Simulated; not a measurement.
# Straining CsHS (I4/m): density functionals against G0W0, part 2 of 5

Does the cheap functional get the change of gap under strain right for CsHS (I4/m)?

A semilocal functional, HSE06 and G0W0, plane waves, PAW. Known limits of the many-body steps: not at the basis limit; no spin-orbit coupling; coarse k mesh.

So far. Step 3 (Unstrained: PBE): The gap is direct, at Γ. Step 4 (Unstrained: G0W0): The gap on the mesh goes from 3.46 eV to 5.41 eV, a correction of +1.95 eV, though a band edge has moved to another state.

## Step 5: Unstrained: HSE06

The screened hybrid is the usual rung above semilocal functionals: a quarter of exact exchange, cut off beyond a few ångström.

This step: DFT, HSE06, plane waves, PAW; PAW set soft_1.

Input file input.yaml:

```yaml
crystal:
  lattice:
    - [-4.154961405, 4.154961405, 4.58144418]
    - [4.154961405, -4.154961405, 4.58144418]
    - [4.154961405, 4.154961405, -4.58144418]
  atoms:
    - { symbol: Cs, position: [0.25, 0.75, 0.5] }
    - { symbol: Cs, position: [0.2702754594, 0.2702754594, 0.0] }
    - { symbol: Cs, position: [0.7297245406, 0.7297245406, 0.0] }
    - { symbol: Cs, position: [0.75, 0.25, 0.5] }
    - { symbol: H, position: [0.08453739, 0.2386240677, 0.3231614578] }
    - { symbol: H, position: [0.2386240677, 0.91546261, 0.1540866777] }
    - { symbol: H, position: [0.7613759323, 0.08453739, 0.8459133223] }
    - { symbol: H, position: [0.91546261, 0.7613759323, 0.6768385422] }
    - { symbol: S, position: [0.23749377, 0.7510978029, 0.9885915729] }
    - { symbol: S, position: [0.2489021971, 0.23749377, 0.4863959671] }
    - { symbol: S, position: [0.7510978029, 0.76250623, 0.5136040329] }
    - { symbol: S, position: [0.76250623, 0.2489021971, 0.0114084271] }
kpoints:
  mp_grid: { grid: [2, 2, 2] }
  band_path:
    path:
      - [0.0, 0.0, 0.0]
      - [0.0, 0.0, 0.5]
      - [0.25, 0.25, 0.25]
      - [0.0, 0.5, 0.0]
      - [0.5, 0.5, -0.5]
      - [0.45562182, 0.54437818, -0.45562182]
      - [-0.45562182, 0.45562182, 0.45562182]
      - [-0.41124364, 0.41124364, 0.5]
    npoints: 1
hamiltonian:
  xc: hse06
  pseudopotentials: { kind: paw, paw: { folder: soft_1 } }
scf:
  occupations: { method: fixed }
  n_extra_bands: 8
output:
  eigenvalues: true
  write_density: true
  write_potential: true
  elf: true
  volumetric_format: npy
```

Launch:

```bash
$ dft run input.yaml --threads 2 --pin off --max-ram 92160MiB --backend cuda --events-out ev --progress --plain --runs-dir out --devices 1 --max-vram 13GiB
```

Numbers of over 12 decimals in the logs are rounded to 6 here.

Output:

```text
[...]
GPUs: using 1 of 1 available (devices: 1).
[...]
davidson cushion auto → on  (no smearing: the cushion is to keep the highest requested band from converging to the state above it; pin scf.eigensolver.cushion to override)
[...]
GPU FFT provider: cuFFT
GPU libraries: cuBLAS 13.8.2, cuFFT 12.4.0, cuSOLVER 12.3.4
Crystal: 12 atoms, lattice volume = 316.371 Å³
Basis set: ecut = 420 eV, 6211 PW (Γ)
Bands: 40, of which v1, the nominal top of the filled ones, is band 32 counted from 1 (31 counted from 0)
Symmetry: 8 space group operations
[...]
k-points: 4 of 8
[...]
GPU buffer pool allocated for 125000 grid points (all kernels)
[...]
SCF iter   1: F=—  HF=-26364.889469 eV  |F-HF|=—  |Δ(HF+E_count)|=         —  Δρ=2.88e-2  dr2=1.82e0  ethr=1.00e-1  ⟨swp⟩=6.8  Hψ=537  notcnv=0
[...]
SCF 3 converged in 3 iterations: F = -26387.194581 eV  dr2 = 6.47e-8
hybrid outer 2: dexx = +3.122e-7 eV, tail = 1.44e-7 eV, Δε = 2.02e-4 eV (about 1.69e-5 eV left of the loop's levels)
[...]
hybrid SCF converged: 2 outer / 9 inner (+5 warm-up), last move |dexx| = 3.12e-7 eV, tail = 1.44e-7 eV
Stability not checked: this state was not tested for a lower state beside it, because the functional holds exact exchange (a hybrid, or Hartree-Fock), whose exchange loop this test does not read (fock_operator; see scf.lower_state_search)
Free energy (F): -26387.194582 eV
Frozen-core exchange: fock
[...]
Internal energy: -26387.194582 eV  (E = F + TS)
E sigma→0 (E₀):  -26387.194582 eV
Fermi energy:    2.870635 eV
[...]
--- Band table (eV) ---
  k-point 0: bands = [... 28 lower, 2.7012, 2.7042, 2.7749, 2.8706, 7.4291, 7.5411, 7.7144, 8.1213, ... 4 higher]
  k-point 1: bands = [... 28 lower, 2.3415, 2.3797, 2.6672, 2.6693, 8.7941, 8.8877, 9.1880, 9.2218, ... 4 higher]
  k-point 2: bands = [... 28 lower, 2.5176, 2.5459, 2.5622, 2.5887, 8.3656, 8.3889, 8.7817, 8.8428, ... 4 higher]
  k-point 3: bands = [... 28 lower, 2.3607, 2.3638, 2.5044, 2.5044, 8.6104, 8.8557, 8.9570, 9.0855, ... 4 higher]
```

It took 18 s on 1 × NVIDIA H100 80GB HBM3 (shared by 6 runs) with 2 threads of AMD EPYC 7R13 (Zen 3), shared host; peak memory 1.1 GiB; 25 s of CPU time.

This step gave:

```
gap                     : 4.558 eV
valence top at          : Γ
conduction bottom at    : Γ
least direct gap        : 4.558 eV
exact-exchange fraction : 0.25
```

The gap stands +1.08 eV against PBE.

## Step 6: Hydrostatic +2.0 %: relaxing the ions

This step: DFT, PBE, plane waves, PAW; PAW set soft_1.

The cell differs from the one that the last finished run ended in (a 7.451 → 7.600 Å, b 7.451 → 7.600 Å, c 7.451 → 7.600 Å).

Input file input.yaml:

```yaml
crystal:
  lattice:
    - [-4.2380606331, 4.2380606331, 4.6730730636]
    - [4.2380606331, -4.2380606331, 4.6730730636]
    - [4.2380606331, 4.2380606331, -4.6730730636]
  atoms:
    - { symbol: Cs, position: [0.25, 0.75, 0.5] }
    - { symbol: Cs, position: [0.2702754594, 0.2702754594, 0.0] }
    - { symbol: Cs, position: [0.7297245406, 0.7297245406, 0.0] }
    - { symbol: Cs, position: [0.75, 0.25, 0.5] }
    - { symbol: H, position: [0.08453739, 0.2386240677, 0.3231614578] }
    - { symbol: H, position: [0.2386240677, 0.91546261, 0.1540866777] }
    - { symbol: H, position: [0.7613759323, 0.08453739, 0.8459133223] }
    - { symbol: H, position: [0.91546261, 0.7613759323, 0.6768385422] }
    - { symbol: S, position: [0.23749377, 0.7510978029, 0.9885915729] }
    - { symbol: S, position: [0.2489021971, 0.23749377, 0.4863959671] }
    - { symbol: S, position: [0.7510978029, 0.76250623, 0.5136040329] }
    - { symbol: S, position: [0.76250623, 0.2489021971, 0.0114084271] }
kpoints:
  mp_grid: { grid: [4, 4, 4] }
hamiltonian:
  xc: pbe
  pseudopotentials: { kind: paw, paw: { folder: soft_1 } }
scf:
  occupations: { method: fermi_dirac, width: 0.02 }
relax:
  f_tol: 0.01
```

Output:

```text
GPUs: using 1 of 1 available (devices: 1).
[...]
GPU FFT provider: cuFFT
GPU libraries: cuBLAS 13.8.2, cuFFT 12.4.0, cuSOLVER 12.3.4
Crystal: 12 atoms, lattice volume = 335.735 Å³
Basis set: ecut = 420 eV, 6595 PW (Γ), exchange–correlation on 108×108×108 points (8 copies of the dense FFT grid, shifted against one another)
Bands: 44, of which v1, the nominal top of the filled ones, is band 32 counted from 1 (31 counted from 0)
[...]
- { symbol: Cs, position: [0.75, 0.25, 0.500000] }
    - { symbol: H, position: [0.091445, 0.238444, 0.329889] }
    - { symbol: H, position: [0.238444, 0.908555, 0.146999] }
    - { symbol: H, position: [0.761556, 0.091445, 0.853001] }
    - { symbol: H, position: [0.908555, 0.761556, 0.670111] }
    - { symbol: S, position: [0.235958, 0.747618, 0.983576] }
    - { symbol: S, position: [0.252382, 0.235958, 0.488339] }
    - { symbol: S, position: [0.747618, 0.764042, 0.511661] }
    - { symbol: S, position: [0.764042, 0.252382, 0.016424] }
[key lines of the parts left out:]
SCF converged after 5 iterations
Free energy (F): -26364.815330 eV
Fermi energy:    4.837561 eV
```

Elapsed: 11 s, on 1 × NVIDIA H100 80GB HBM3 (shared by 6 runs) with 2 threads; peak memory 0.98 GiB.

Step by step:

| step | energy less that of the first step (eV) | largest force component (eV/Å) |
| --- | --- | --- |
| 1 | 0.0000 | 0.5673 |
| 2 | -0.0266 | 0.2624 |
| 3 | -0.0342 | 0.0262 |
| 4 | -0.0345 | 0.0131 |
| 5 | -0.0347 | 0.0040 |

Forces are held to the 8 operations that the run works with; a distortion that breaks them can't arise in this run.

The atoms that moved most (Å):

| atom | dx | dy | dz | length |
| --- | --- | --- | --- | --- |
| H8 | 0.002 | -0.059 | 0.000 | 0.059 |
| H6 | -0.059 | -0.002 | 0.000 | 0.059 |
| H5 | -0.002 | 0.059 | 0.000 | 0.059 |
| H7 | 0.059 | 0.002 | 0.000 | 0.059 |
| S9 | -0.029 | -0.013 | 0.000 | 0.032 |
| S12 | 0.029 | 0.013 | 0.000 | 0.032 |
| S10 | -0.013 | 0.029 | 0.000 | 0.032 |
| S11 | 0.013 | -0.029 | 0.000 | 0.032 |

## Step 7: Hydrostatic +2.0 %: PBE

Input file input.yaml:

```yaml
crystal:
  lattice:
    - [-4.2380606331, 4.2380606331, 4.6730730636]
    - [4.2380606331, -4.2380606331, 4.6730730636]
    - [4.2380606331, 4.2380606331, -4.6730730636]
  atoms:
    - { symbol: Cs, position: [0.25, 0.75, 0.5] }
    - { symbol: Cs, position: [0.2699198871, 0.2699198871, 0.0] }
    - { symbol: Cs, position: [0.7300801129, 0.7300801129, 0.0] }
    - { symbol: Cs, position: [0.75, 0.25, 0.5] }
    - { symbol: H, position: [0.0914446501, 0.2384441448, 0.3298887949] }
    - { symbol: H, position: [0.2384441448, 0.9085553499, 0.1469994947] }
    - { symbol: H, position: [0.7615558552, 0.0914446501, 0.8530005053] }
    - { symbol: H, position: [0.9085553499, 0.7615558552, 0.6701112051] }
    - { symbol: S, position: [0.2359576595, 0.7476183136, 0.9835759731] }
    - { symbol: S, position: [0.2523816864, 0.2359576595, 0.488339346] }
    - { symbol: S, position: [0.7476183136, 0.7640423405, 0.511660654] }
    - { symbol: S, position: [0.7640423405, 0.2523816864, 0.0164240269] }
kpoints:
  mp_grid: { grid: [4, 4, 4] }
  band_path:
    path:
      - [0.0, 0.0, 0.0]
      - [0.0, 0.0, 0.5]
      - [0.25, 0.25, 0.25]
      - [0.0, 0.5, 0.0]
      - [0.5, 0.5, -0.5]
      - [0.45562182, 0.54437818, -0.45562182]
      - [-0.45562182, 0.45562182, 0.45562182]
      - [-0.41124364, 0.41124364, 0.5]
    npoints: 1
hamiltonian:
  xc: pbe
  pseudopotentials: { kind: paw, paw: { folder: soft_1 } }
scf:
  occupations: { method: fermi_dirac, width: 0.02 }
  n_extra_bands: 8
output:
  eigenvalues: true
  forces: true
  stress: true
```

Output:

```text
[...]
GPUs: using 1 of 1 available (devices: 1).
[...]
GPU FFT provider: cuFFT
GPU libraries: cuBLAS 13.8.2, cuFFT 12.4.0, cuSOLVER 12.3.4
Crystal: 12 atoms, lattice volume = 335.735 Å³
Basis set: ecut = 420 eV, 6595 PW (Γ), exchange–correlation on 108×108×108 points (8 copies of the dense FFT grid, shifted against one another)
[...]
k-point 0: bands = [... 28 lower, 2.9744, 2.9838, 3.0549, 3.1591, 6.5146, 6.6919, 6.9668, 7.2324, ... 4 higher]
  k-point 1: bands = [... 28 lower, 2.8196, 2.8285, 3.0091, 3.0757, 7.1515, 7.2165, 7.3070, 7.6670, ... 4 higher]
  k-point 2: bands = [... 28 lower, 2.6798, 2.6904, 2.9792, 2.9797, 7.9063, 7.9539, 8.1610, 8.2359, ... 4 higher]
  k-point 13: bands = [... 28 lower, 2.6884, 2.6884, 2.8450, 2.8450, 7.7890, 7.9925, 8.0757, 8.2044, ... 4 higher]
[key lines of the parts left out:]
SCF converged after 8 iterations
Free energy (F): -26364.815330 eV
Fermi energy:    4.837624 eV
P = ⅓ Tr σ = -0.2628 GPa (-2.628 kbar)
```

Elapsed: 7.8 s, on 1 × NVIDIA H100 80GB HBM3 (shared by 6 runs) with 2 threads; peak memory 0.99 GiB.

This step gave:

```
pressure             : -0.2628 GPa
gap                  : 3.356 eV
valence top at       : Γ
conduction bottom at : Γ
least direct gap     : 3.356 eV
```

The gap is direct, at Γ.

## Step 8: Hydrostatic +2.0 %: G0W0

This step: G0W0 on PBE, plane waves, PAW; PAW set soft_1.

input.yaml, the sections that differ from step 7:

```yaml
kpoints:
  mp_grid: { grid: [2, 2, 2] }
scf:
  occupations: { method: fixed }
gw:
  n_empty_bands: 1064
  ecut_chi: 130.0
  qp_bands: [v4, c4]
  qp_kpoints: band_edges
  screening: { model: contour_deformation }
# crystal, hamiltonian: as in step 7
# output: removed
```

Output:

```text
GPUs: using 1 of 1 available (devices: 1).
[...]
GPU FFT provider: cuFFT
GPU libraries: cuBLAS 13.8.2, cuFFT 12.4.0, cuSOLVER 12.3.4
Crystal: 12 atoms, lattice volume = 335.735 Å³
Basis set: ecut = 420 eV, 6595 PW (Γ)
Bands: 44, of which v1, the nominal top of the filled ones, is band 32 counted from 1 (31 counted from 0)
Symmetry: 8 space group operations
[...]
k-points: 4 of 8
[...]
0    36      7.2378    -5.3244    -3.5303    -9.5730  0.8147     7.9630     7.9561  root
[...]
3    33      7.7952    -4.8779    -3.5578    -9.1981  0.8079     8.5660     8.5576  root
     3    34      7.9915    -4.2482    -3.6686    -8.6131  0.8223     8.6950     8.6877  root
     3    35      8.0764    -4.4088    -3.6631    -8.7408  0.8197     8.7519     8.7452  root
     3    36      8.2037    -4.1676    -3.6758    -8.5203  0.8210     8.8875     8.8805  root
[key lines of the parts left out:]
SCF converged after 8 iterations
Free energy (F): -26364.753338 eV
Fermi energy:    3.172560 eV
```

It took 24 s on 1 × NVIDIA H100 80GB HBM3 (shared by 6 runs) with 2 threads; peak memory 2.5 GiB; 25 s of CPU time.

Numbers from this step:

| Property | Result |
| --- | --- |
| bands summed | 1096 |
| RPA ε∞ on this mesh (eigenvalues) | 3.141, 3.229, 3.229 |
| plane waves in the screening matrix | 1121 |
| G0W0 gap on the mesh | 5.213 eV |
| k of the valence top | 0, 0, 0 |
| k of the conduction bottom | 0, 0, 0 |
| starting gap on the mesh | 3.347 eV |
| least direct G0W0 gap on the computed points | 5.213 eV |

The gap on the mesh goes from 3.35 eV to 5.21 eV, a correction of +1.87 eV. Between the two edge states, bare exchange in place of the xc potential would open the gap by 7.50 eV, and correlation takes back 5.64 eV.

## Step 9: Hydrostatic +2.0 %: HSE06

This step: DFT, HSE06, plane waves, PAW; PAW set soft_1.

input.yaml, as its differences from that of step 8:

```diff
@@ -20,4 +20,15 @@
   mp_grid: { grid: [2, 2, 2] }
+  band_path:
+    path:
+      - [0.0, 0.0, 0.0]
+      - [0.0, 0.0, 0.5]
+      - [0.25, 0.25, 0.25]
+      - [0.0, 0.5, 0.0]
+      - [0.5, 0.5, -0.5]
+      - [0.45562182, 0.54437818, -0.45562182]
+      - [-0.45562182, 0.45562182, 0.45562182]
+      - [-0.41124364, 0.41124364, 0.5]
+    npoints: 1
 hamiltonian:
-  xc: pbe
+  xc: hse06
   pseudopotentials: { kind: paw, paw: { folder: soft_1 } }
@@ -25,7 +36,8 @@
   occupations: { method: fixed }
-gw:
-  n_empty_bands: 1064
-  ecut_chi: 130.0
-  qp_bands: [v4, c4]
-  qp_kpoints: band_edges
-  screening: { model: contour_deformation }
+  n_extra_bands: 8
+output:
+  eigenvalues: true
+  write_density: true
+  write_potential: true
+  elf: true
+  volumetric_format: npy
```

Output:

```text
[...]
GPUs: using 1 of 1 available (devices: 1).
[...]
GPU FFT provider: cuFFT
GPU libraries: cuBLAS 13.8.2, cuFFT 12.4.0, cuSOLVER 12.3.4
Crystal: 12 atoms, lattice volume = 335.735 Å³
Basis set: ecut = 420 eV, 6595 PW (Γ)
Bands: 40, of which v1, the nominal top of the filled ones, is band 32 counted from 1 (31 counted from 0)
Symmetry: 8 space group operations
[...]
k-points: 4 of 8
[...]
E sigma→0 (E₀):  -26387.196959 eV
Fermi energy:    2.427018 eV
[...]
--- Band table (eV) ---
  k-point 0: bands = [... 28 lower, 2.2447, 2.2537, 2.3155, 2.4270, 6.8760, 7.0376, 7.2677, 7.6395, ... 4 higher]
  k-point 1: bands = [... 28 lower, 1.9447, 1.9533, 2.2412, 2.2418, 8.2793, 8.3464, 8.5228, 8.5864, ... 4 higher]
  k-point 2: bands = [... 28 lower, 2.0843, 2.1066, 2.1197, 2.1526, 7.9045, 7.9186, 8.1668, 8.2156, ... 4 higher]
  k-point 3: bands = [... 28 lower, 1.9491, 1.9499, 2.1049, 2.1049, 8.2236, 8.3759, 8.4639, 8.5913, ... 4 higher]
[key lines of the parts left out:]
Free energy (F): -26387.196959 eV
```

The job ended after 27 s (1 × NVIDIA H100 80GB HBM3 (shared by 6 runs) with 2 threads; peak memory 1.2 GiB; 26 s of CPU time).

Numbers from this step:

| Property | Result |
| --- | --- |
| gap | 4.449 eV |
| valence top at | Γ |
| conduction bottom at | Γ |
| least direct gap | 4.449 eV |

The gap stands +1.09 eV against PBE.

## Step 10: Hydrostatic +1.5 %: relaxing the ions

This step: DFT, PBE, plane waves, PAW; PAW set soft_1.

The cell differs from the one that the last finished run ended in (a 7.600 → 7.563 Å, b 7.600 → 7.563 Å, c 7.600 → 7.563 Å).

Input file input.yaml:

```yaml
crystal:
  lattice:
    - [-4.2172858261, 4.2172858261, 4.6501658427]
    - [4.2172858261, -4.2172858261, 4.6501658427]
    - [4.2172858261, 4.2172858261, -4.6501658427]
  atoms:
    - { symbol: Cs, position: [0.25, 0.75, 0.5] }
    - { symbol: Cs, position: [0.2702754594, 0.2702754594, 0.0] }
    - { symbol: Cs, position: [0.7297245406, 0.7297245406, 0.0] }
    - { symbol: Cs, position: [0.75, 0.25, 0.5] }
    - { symbol: H, position: [0.08453739, 0.2386240677, 0.3231614578] }
    - { symbol: H, position: [0.2386240677, 0.91546261, 0.1540866777] }
    - { symbol: H, position: [0.7613759323, 0.08453739, 0.8459133223] }
    - { symbol: H, position: [0.91546261, 0.7613759323, 0.6768385422] }
    - { symbol: S, position: [0.23749377, 0.7510978029, 0.9885915729] }
    - { symbol: S, position: [0.2489021971, 0.23749377, 0.4863959671] }
    - { symbol: S, position: [0.7510978029, 0.76250623, 0.5136040329] }
    - { symbol: S, position: [0.76250623, 0.2489021971, 0.0114084271] }
kpoints:
  mp_grid: { grid: [4, 4, 4] }
hamiltonian:
  xc: pbe
  pseudopotentials: { kind: paw, paw: { folder: soft_1 } }
scf:
  occupations: { method: fermi_dirac, width: 0.02 }
relax:
  f_tol: 0.01
```

Output:

```text
GPUs: using 1 of 1 available (devices: 1).
[...]
GPU FFT provider: cuFFT
GPU libraries: cuBLAS 13.8.2, cuFFT 12.4.0, cuSOLVER 12.3.4
Crystal: 12 atoms, lattice volume = 330.822 Å³
Basis set: ecut = 420 eV, 6479 PW (Γ), exchange–correlation on 108×108×108 points (8 copies of the dense FFT grid, shifted against one another)
Bands: 44, of which v1, the nominal top of the filled ones, is band 32 counted from 1 (31 counted from 0)
[...]
- { symbol: Cs, position: [0.750000, 0.250000, 0.500000] }
    - { symbol: H, position: [0.088880, 0.238635, 0.327516] }
    - { symbol: H, position: [0.238635, 0.911120, 0.149755] }
    - { symbol: H, position: [0.761365, 0.088880, 0.850245] }
    - { symbol: H, position: [0.911120, 0.761365, 0.672484] }
    - { symbol: S, position: [0.236776, 0.749370, 0.986146] }
    - { symbol: S, position: [0.250630, 0.236776, 0.487407] }
    - { symbol: S, position: [0.749370, 0.763224, 0.512593] }
    - { symbol: S, position: [0.763224, 0.250630, 0.013854] }
[key lines of the parts left out:]
SCF converged after 5 iterations
Free energy (F): -26364.820571 eV
Fermi energy:    4.972524 eV
```

Wall time 13 s (1 × NVIDIA H100 80GB HBM3 (shared by 6 runs) with 2 threads); peak memory 0.98 GiB.

The steps of the relaxation:

| step | energy less that of the first step (eV) | largest force component (eV/Å) |
| --- | --- | --- |
| 1 | 0.0000 | 0.4338 |
| 2 | -0.0152 | 0.2008 |
| 3 | -0.0196 | 0.0161 |
| 4 | -0.0197 | 0.0094 |

The run keeps the 8 symmetry operations that it works with, so distortions that break them were not tested.

The atoms that moved most (Å):

| atom | dx | dy | dz | length |
| --- | --- | --- | --- | --- |
| H5 | 0.000 | 0.037 | 0.000 | 0.037 |
| H8 | 0.000 | -0.037 | 0.000 | 0.037 |
| H7 | 0.037 | 0.000 | 0.000 | 0.037 |
| H6 | -0.037 | 0.000 | 0.000 | 0.037 |
| S10 | -0.006 | 0.015 | 0.000 | 0.016 |
| S12 | 0.015 | 0.006 | 0.000 | 0.016 |
| S11 | 0.006 | -0.015 | 0.000 | 0.016 |
| S9 | -0.015 | -0.006 | 0.000 | 0.016 |

(Continued in part 3 of 5.)

[Paths, hosts, dates, memory and timing lines, banners, echoed tables and standing remarks are left out of the program output.]

[Logs are printed without paths, hosts, clocks, repeated set-up lines and the standing remarks that a program may print on its own settings, such as how far it seeks lower states.]

[Runs of the session that timed out or met a known fault of the program may be left out.]

[Cells called generated may have been cut or substituted from an entry of the Crystallography Open Database or the Materials Project.]

[Hosts, paths, dates, database ids (printed as entryN), source tags and the programs' standing remarks are cut or masked in the printed files.]
